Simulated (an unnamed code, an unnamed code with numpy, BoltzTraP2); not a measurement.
# Strain and the band edges of LiCNO

Aim: how do the band edges of LiCNO move and split under small strains? The cell was relaxed beforehand at this level; its volume lies 3.4 % under that of the starting entry.

Program: the unnamed code. Level of theory: DFT PBEsol, scalar-relativistic, plane waves, PAW. Results are calculated unless marked as measured.

This is a report of a sequence of runs, with most program output left out.

## 1. The starting structure

It takes space group R3m (No. 160, trigonal). The conventional cell has a = 3.236 Å, b = 3.236 Å, c = 14.249 Å, α = 90.00°, β = 90.00°, γ = 120.00°. Nearest to Li lie 3 N at 2.14 Å and 3 O at 2.27 Å. Nearest to C lie 1 N at 1.19 Å and 1 O at 1.22 Å. Nearest to N lie 1 C at 1.19 Å and 3 Li at 2.14 Å. O has 1 C at 1.22 Å and 3 Li at 2.27 Å nearest. Farther neighbours and most contacts between anions are not listed.

## 2. Tight relaxation

The runs that follow take small differences, which need a base closer to rest than an ordinary relaxation gives.

Input file input.yaml:

```yaml
crystal:
  lattice:
    - [1.6181363909, 0.9342314809, 4.7496941307]
    - [-1.6181363909, 0.9342314809, 4.7496941307]
    - [0.0, -1.8684629618, 4.7496941307]
  atoms:
    - { symbol: Li, position: [0.0069093218, 0.0069093218, 0.0069093218] }
    - { symbol: C, position: [0.4970934046, 0.4970934046, 0.4970934046] }
    - { symbol: "N", position: [0.4134882066, 0.4134882066, 0.4134882066] }
    - { symbol: O, position: [0.5825090671, 0.5825090671, 0.5825090671] }
kpoints:
  mp_grid: { grid: [9, 9, 9] }
hamiltonian:
  xc: pbesol
scf:
  occupations: { method: fixed }
output:
  forces: true
  stress: true
  eigenvalues: true
  write_density: true
  write_potential: true
  elf: true
  volumetric_format: npy
relax:
  adjacent_minimum: "off"
  f_tol: 0.001
  max_steps: 60
  cell: { stress_tol: 0.01 }
```

The run is started by

```console
> dft run input.yaml --threads 2 --pin off --max-ram 5120MiB --backend cpu --events-out ev --progress --plain --runs-dir out
```

It took 8.5 s on 2 threads of Arm Neoverse V2, shared host; peak memory 0.37 GiB; 17 s of CPU time.

Little changed from the start: no atom moved by 0.005 Å and no cell edge by 0.1 %.

This step gave:

```
free energy                         : -1390.4409 eV
pressure                            : -0.008573 GPa
energy per atom                     : -347.6102 eV
volume per atom                     : 10.77 Å³
VBM k                               : 0.4444, 0.4444, 0.4444
CBM k                               : 0, 0, 0
gap on the ground-state mesh        : 4.690 eV
direct gap on the ground-state mesh : 4.840 eV
```

## 3. Curvature at the band edges

The curvature is taken from levels at small steps around each extremum, in 13 directions and at two step lengths.

Input file input.yaml:

```yaml
crystal:
  lattice:
    - [1.617938361, 0.9341171483, 4.7497634635]
    - [-1.617938361, 0.9341171483, 4.7497634635]
    - [0.0, -1.8682342966, 4.7497634635]
  atoms:
    - { symbol: Li, position: [0.0069068021, 0.0069068021, 0.0069068021] }
    - { symbol: C, position: [0.4970943231, 0.4970943231, 0.4970943231] }
    - { symbol: "N", position: [0.4134906014, 0.4134906014, 0.4134906014] }
    - { symbol: O, position: [0.5825082735, 0.5825082735, 0.5825082735] }
kpoints:
  mp_grid: { grid: [9, 9, 9] }
hamiltonian:
  xc: pbesol
scf:
  occupations: { method: gaussian, width: 0.01 }
  n_extra_bands: 10
output:
  eigenvalues: true
  eigenstates:
    kpoints:
      - [0.0, 0.0, 0.0]
      - [0.002060023, -0.002060023, 0.0]
      - [0.001189355, 0.001189355, -0.00237871]
      - [0.006047587, 0.006047587, 0.006047587]
      - [0.002297657, -0.000615655, -0.001682002]
      - [0.000615655, -0.002297657, 0.001682002]
      - [0.005732946, 0.002819633, 0.00427629]
      - [-0.002819633, -0.005732946, -0.00427629]
      [... 257 more points cut here ...]
checkpoint:
  read: start.run
  write: ck
  compress: false
  write_wavefunctions: false
  write_every: 100000
```

Wall time 10 s (2 threads); peak memory 0.36 GiB.

This step gave:

```
gap                             : 4.686 eV
least direct gap at the extrema : 4.840 eV
```

Principal masses from central differences at 0.008 and 0.03 1/Å; none where several bands meet, where no mass tensor could be fitted or where the gap at the point is too small for a parabola; further search points (duplicates, points on the flank of a listed extremum, points without a mass tensor) are left out. Band extrema:

```csv
band,point,k1,k2,k3,valleys in the zone,degeneracy,E - E_VBM (eV),direct gap there (eV),m1 (m_e),m2 (m_e),m3 (m_e),DOS mass of one valley (m_e),conductivity mass (m_e),non-parabolicity (1/eV)
conduction,Γ,0,0,0,1,1,4.686,4.84,0.524,0.524,1.84,0.796,0.688,-
conduction,"(0.16,0.16,0.61)",0.1583,0.1583,-0.3933,6,1,5.532,6.195,0.945,2.37,2.7,1.82,1.62,-
conduction,L,0,0,-0.5,3,1,5.555,6.323,-,-,-,-,-,-
valence,T,-0.5,-0.5,-0.5,1,2,0,5.004,-,-,-,-,-,-
```

The refined gap is 4.686 eV, 5 meV under the value on the ground-state mesh, which misses an extremum.

## 4. Strained cell: uniform, +0.5 %

Uniform scaling of the cell gives the volume potentials and the stiffness against it.

The cell differs from the one that the last finished run ended in (a 5.104 → 5.129 Å, b 5.104 → 5.129 Å, c 5.104 → 5.129 Å).

Input file input.yaml:

```yaml
crystal:
  lattice:
    - [1.6260280529, 0.938787734, 4.7735122809]
    - [-1.6260280529, 0.938787734, 4.7735122809]
    - [0.0, -1.877575468, 4.7735122809]
  atoms:
    - { symbol: Li, position: [0.0069068021, 0.0069068021, 0.0069068021] }
    - { symbol: C, position: [0.4970943231, 0.4970943231, 0.4970943231] }
    - { symbol: "N", position: [0.4134906014, 0.4134906014, 0.4134906014] }
    - { symbol: O, position: [0.5825082735, 0.5825082735, 0.5825082735] }
kpoints:
  mp_grid: { grid: [6, 6, 6] }
hamiltonian:
  xc: pbesol
scf:
  occupations: { method: gaussian, width: 0.01 }
  n_extra_bands: 8
output:
  forces: true
  stress: true
  eigenvalues: true
  eigenstates: { kpoints: [[0.0, 0.0, 0.0], [0.5, 0.5, 0.5]] }
  write_potential: true
  volumetric_format: npy
relax:
  adjacent_minimum: "off"
  f_tol: 0.002
  max_steps: 30
```

It took 8 s on 2 threads; peak memory 0.33 GiB; 15 s of CPU time.

Step by step:

```csv
step,energy less that of the first step (eV),largest force component (eV/Å)
1,0.0000,0.5387
2,-0.0027,0.1157
3,-0.0028,0.0206
4,-0.0028,0.0231
5,-0.0028,0.0032
6,-0.0028,0.0000
```

Forces are held to the 6 operations that the run works with; a distortion that breaks them can't arise in this run.

Final coordinates:

```xyz
4
Lattice="1.6260 0.9388 4.7735 -1.6260 0.9388 4.7735 0.0000 -1.8776 4.7735" Properties=species:S:1:pos:R:3 pbc="T T T"
Li    0.0000    0.0000    0.1081
C     0.0000    0.0000    7.1160
N     0.0000    0.0000    5.9238
O     0.0000    0.0000    8.3329
```

From the run's Fermi level; bands 1 to 9 are filled. Levels at the listed points:

```csv
k1,k2,k3,band 7 (eV),band 8 (eV),band 9 (eV),band 10 (eV),band 11 (eV),band 12 (eV)
0,0,0,-5.763,-2.486,-2.486,2.338,5.576,5.576
0.5,0.5,0.5,-6.322,-2.338,-2.338,2.662,5.393,5.393
```

The pressure is -0.57 GPa.

## 5. Strained cell: uniform, -0.5 %

The opposite sign, so that central differences cancel the even orders.

The cell differs from the one that the last finished run ended in (a 5.129 → 5.078 Å, b 5.129 → 5.078 Å, c 5.129 → 5.078 Å).

Edit input.yaml of step 4 so:

```diff
@@ -2,5 +2,5 @@
   lattice:
-    - [1.6260280529, 0.938787734, 4.7735122809]
-    - [-1.6260280529, 0.938787734, 4.7735122809]
-    - [0.0, -1.877575468, 4.7735122809]
+    - [1.6098486692, 0.9294465625, 4.7260146462]
+    - [-1.6098486692, 0.9294465625, 4.7260146462]
+    - [0.0, -1.8588931251, 4.7260146462]
   atoms:
```

It took 8 s on 2 threads; peak memory 0.32 GiB; 15 s of CPU time.

Relaxation path:

```csv
step,energy less that of the first step (eV),largest force component (eV/Å)
1,0.0000,0.5582
2,-0.0027,0.1133
3,-0.0028,0.0202
4,-0.0029,0.0220
5,-0.0029,0.0039
6,-0.0029,0.0000
```

Forces are held to the 6 operations that the run works with; a distortion that breaks them can't arise in this run.

The relaxed structure:

```
Li C N O
1.0
     1.60985    0.92945    4.72601
    -1.60985    0.92945    4.72601
     0.00000   -1.85889    4.72601
Li C N O
1 1 1 1
Direct
  0.00631 0.00631 0.00631
  0.49727 0.49727 0.49727
  0.41331 0.41331 0.41331
  0.58311 0.58311 0.58311
```

From the run's Fermi level; bands 1 to 9 are filled. Levels at the listed points:

```csv
k1,k2,k3,band 7 (eV),band 8 (eV),band 9 (eV),band 10 (eV),band 11 (eV),band 12 (eV)
0,0,0,-5.77,-2.509,-2.509,2.347,5.593,5.593
0.5,0.5,0.5,-6.35,-2.347,-2.347,2.661,5.398,5.398
```

The pressure is 0.62 GPa.

## 6. Strained cell: along x, +0.5 %

A stretch along x gives the potentials and stresses for that axis.

Edit input.yaml of step 5 so:

```diff
@@ -2,5 +2,5 @@
   lattice:
-    - [1.6098486692, 0.9294465625, 4.7260146462]
-    - [-1.6098486692, 0.9294465625, 4.7260146462]
-    - [0.0, -1.8588931251, 4.7260146462]
+    - [1.6260280529, 0.9341171483, 4.7497634635]
+    - [-1.6260280529, 0.9341171483, 4.7497634635]
+    - [0.0, -1.8682342966, 4.7497634635]
   atoms:
```

Run time: 15 s. Hardware: 2 threads; peak memory 0.36 GiB.

Relaxation path:

```csv
step,energy less that of the first step (eV),largest force component (eV/Å)
1,0.0000,0.0197
2,0.0000,0.0062
3,0.0000,0.0142
4,-0.0001,0.0160
5,-0.0001,0.0066
6,-0.0001,0.0001
```

Forces are held to the 2 operations that the run works with; a distortion that breaks them can't arise in this run.

The atoms that moved most (Å):

```csv
atom,dx,dy,dz,length
O4,0.000,0.012,-0.001,0.012
Li1,0.000,-0.009,0.002,0.009
N3,0.000,-0.007,-0.001,0.007
```

The relaxed structure:

```
Li C N O
1.0
     1.62603    0.93412    4.74976
    -1.62603    0.93412    4.74976
     0.00000   -1.86823    4.74976
Li C N O
1 1 1 1
Cartesian
  0.0000 -0.0088 0.1008
  0.0000 0.0030 7.0826
  0.0000 -0.0066 5.8910
  0.0000 0.0124 8.2995
```

From the run's Fermi level; bands 1 to 9 are filled. Levels at the listed points:

```csv
k1,k2,k3,band 7 (eV),band 8 (eV),band 9 (eV),band 10 (eV),band 11 (eV),band 12 (eV)
0,0,0,-5.75,-2.506,-2.487,2.342,5.572,5.59
0.5,0.5,0.5,-6.329,-2.342,-2.342,2.66,5.376,5.405
```

## 7. Strained cell: along x, -0.5 %

Edit input.yaml of step 6 so:

```diff
@@ -2,4 +2,4 @@
   lattice:
-    - [1.6260280529, 0.9341171483, 4.7497634635]
-    - [-1.6260280529, 0.9341171483, 4.7497634635]
+    - [1.6098486692, 0.9341171483, 4.7497634635]
+    - [-1.6098486692, 0.9341171483, 4.7497634635]
     - [0.0, -1.8682342966, 4.7497634635]
```

It took 19 s on 2 threads; peak memory 0.36 GiB; 37 s of CPU time.

Step by step:

```csv
step,energy less that of the first step (eV),largest force component (eV/Å)
1,0.0000,0.0210
2,0.0000,0.0068
3,0.0000,0.0129
4,-0.0001,0.0148
5,-0.0001,0.0030
6,-0.0001,0.0030
7,-0.0001,0.0029
8,-0.0001,0.0005
```

The run keeps the 2 symmetry operations that it works with, so distortions that break them were not tested.

The atoms that moved most (Å):

```csv
atom,dx,dy,dz,length
O4,0.000,-0.012,0.001,0.012
Li1,0.000,0.009,-0.002,0.009
N3,0.000,0.007,0.001,0.007
```

The relaxed structure:

```xyz
4
Lattice="1.6098 0.9341 4.7498 -1.6098 0.9341 4.7498 0.0000 -1.8682 4.7498" Properties=species:S:1:pos:R:3 pbc="T T T"
Li    0.0000    0.0087    0.0962
C     0.0000   -0.0030    7.0839
N     0.0000    0.0065    5.8929
O     0.0000   -0.0123    8.3010
```

From the run's Fermi level; bands 1 to 9 are filled. Levels at the listed points:

```csv
k1,k2,k3,band 7 (eV),band 8 (eV),band 9 (eV),band 10 (eV),band 11 (eV),band 12 (eV)
0,0,0,-5.784,-2.508,-2.489,2.344,5.579,5.593
0.5,0.5,0.5,-6.332,-2.345,-2.344,2.663,5.382,5.413
```

First to last step the energy falls by 0.000 eV; the largest move, 0.012 Å, is that of O4.

## 8. Strained cell: along z, +0.5 %

A stretch along z gives the potentials and stresses for that axis.

Edit input.yaml of step 7 so:

```diff
@@ -2,5 +2,5 @@
   lattice:
-    - [1.6098486692, 0.9341171483, 4.7497634635]
-    - [-1.6098486692, 0.9341171483, 4.7497634635]
-    - [0.0, -1.8682342966, 4.7497634635]
+    - [1.617938361, 0.9341171483, 4.7735122809]
+    - [-1.617938361, 0.9341171483, 4.7735122809]
+    - [0.0, -1.8682342966, 4.7735122809]
   atoms:
```

Wall time 9.2 s (2 threads); peak memory 0.32 GiB; 18 s of CPU time.

From the run's Fermi level; bands 1 to 9 are filled. Levels at the listed points:

```csv
k1,k2,k3,band 7 (eV),band 8 (eV),band 9 (eV),band 10 (eV),band 11 (eV),band 12 (eV)
0,0,0,-5.796,-2.487,-2.487,2.34,5.581,5.581
0.5,0.5,0.5,-6.324,-2.34,-2.34,2.664,5.399,5.399
```

The relaxation ends 0.8 meV an atom lower, with a largest force component of 8.0e-5 eV/Å.

## 9. Strained cell: along z, -0.5 %

The same strain reversed: the difference of the two runs gives the linear term.

Edit input.yaml of step 8 so:

```diff
@@ -2,5 +2,5 @@
   lattice:
-    - [1.617938361, 0.9341171483, 4.7735122809]
-    - [-1.617938361, 0.9341171483, 4.7735122809]
-    - [0.0, -1.8682342966, 4.7735122809]
+    - [1.617938361, 0.9341171483, 4.7260146462]
+    - [-1.617938361, 0.9341171483, 4.7260146462]
+    - [0.0, -1.8682342966, 4.7260146462]
   atoms:
```

Wall time 9.3 s (2 threads); peak memory 0.32 GiB.

From the run's Fermi level; bands 1 to 9 are filled. Levels at the listed points:

```csv
k1,k2,k3,band 7 (eV),band 8 (eV),band 9 (eV),band 10 (eV),band 11 (eV),band 12 (eV)
0,0,0,-5.736,-2.507,-2.507,2.345,5.588,5.588
0.5,0.5,0.5,-6.347,-2.345,-2.345,2.659,5.39,5.39
```

The relaxation ends 0.8 meV an atom lower, with a largest force component of 5.3e-4 eV/Å.

## 10. Deformation potentials

Levels of different cells share no zero. Differences between bands need none; single edges are taken against a deep semicore band.

This step: DFT PBEsol, scalar-relativistic, plane waves, PAW (unnamed code with numpy post-processing).

This step gave:

| Item | Value |
| --- | --- |
| modulus for uniform scaling (Voigt) | 39.9 GPa |
| conduction volume potential | 2.088 eV, from the deepest semicore band |
| valence volume potential | 2.674 eV, from the deepest semicore band |
| longitudinal constants | 45.4, 45.4, 149.9 GPa, along x, y and z of the run's Cartesian frame, ions relaxed |
| effective acoustic potentials | 3.51, 4.26 eV, electrons and holes, as the scattering model takes them: the volume part, with a shear part where a uniaxial potential or b and d were obtained; below cubic symmetry the r.m.s. over the strain directions that were run, each counted once |
| bulk modulus | 34.4 GPa |
| volume deformation potential of the gap | -0.586 eV, dE_gap/dlnV |
| pressure coefficient of the gap | 13.5 meV/GPa |

Central differences at +-0.005; hydro per unit volume strain; mean over a degenerate set; potential at the nuclei: smooth potential under a Gaussian of 0.2 Å, mean over atoms; neither reference gives absolute potentials. Deformation, by row:

```csv
strain,band,point,kx (Å⁻¹),ky (Å⁻¹),kz (Å⁻¹),"dE/d(strain), from the electrostatic potential at the nuclei (eV)",the same from the deepest semicore band (eV),lowest branch less the mean (eV),highest branch less the mean (eV)
hydro,conduction,Γ,0,0,0,-,2.088,-,-
hydro,valence,T,0,0,-0.661,-,2.674,0,0
xx,conduction,Γ,0,0,0,-,0.672,-,-
xx,valence,T,0,0,-0.661,-,1.063,-0.086,0.086
zz,conduction,Γ,0,0,0,-,4.923,-,-
zz,valence,T,0,0,-0.661,-,5.936,0,0
```

One per cent more volume, by uniform scaling, moves the gap of 4.69 eV by -6 meV.

## 11. Results

| Quantity | Value |
| --- | --- |
| modulus for uniform scaling (Voigt) | 39.9 GPa |
| conduction volume potential | 2.088 eV, from the deepest semicore band |
| valence volume potential | 2.674 eV, from the deepest semicore band |
| longitudinal constants | 45.4, 45.4, 149.9 GPa, along x, y and z of the run's Cartesian frame, ions relaxed |
| effective acoustic potentials | 3.51, 4.26 eV, electrons and holes, as the scattering model takes them: the volume part, with a shear part where a uniaxial potential or b and d were obtained; below cubic symmetry the r.m.s. over the strain directions that were run, each counted once |
| bulk modulus | 34.4 GPa |
| volume deformation potential of the gap | -0.586 eV, dE_gap/dlnV |
| pressure coefficient of the gap | 13.5 meV/GPa |

**Reading.** The gap changes by -0.59 eV per unit of uniform volume strain, and by 14 meV per GPa of hydrostatic pressure. Uniform shrinking of the cell opens the gap. Pressure strains the axes unevenly, so the pressure coefficient follows from the strain along each axis and is not the volume potential over the bulk modulus. Differences between bands need no reference. Shifts of a single edge depend on the reference, and the one used here is not absolute. Heavy hole masses rest on level differences of a few meV, which the changing plane-wave count disturbs at this cutoff; they can be off by a quarter. Below cubic symmetry pressure strains the axes unequally, so the pressure coefficient is built from the potentials along the axes and differs from −a/B.

[Launcher and loader lines and one remark on files are left out of these logs.]

[Logs are printed without paths, hosts, clocks, repeated set-up lines and the standing remarks that a program may print on its own settings, such as how far it seeks lower states.]

[Hosts, paths, dates, database ids (printed as entryN), source tags and the programs' standing remarks are cut or masked in the printed files.]
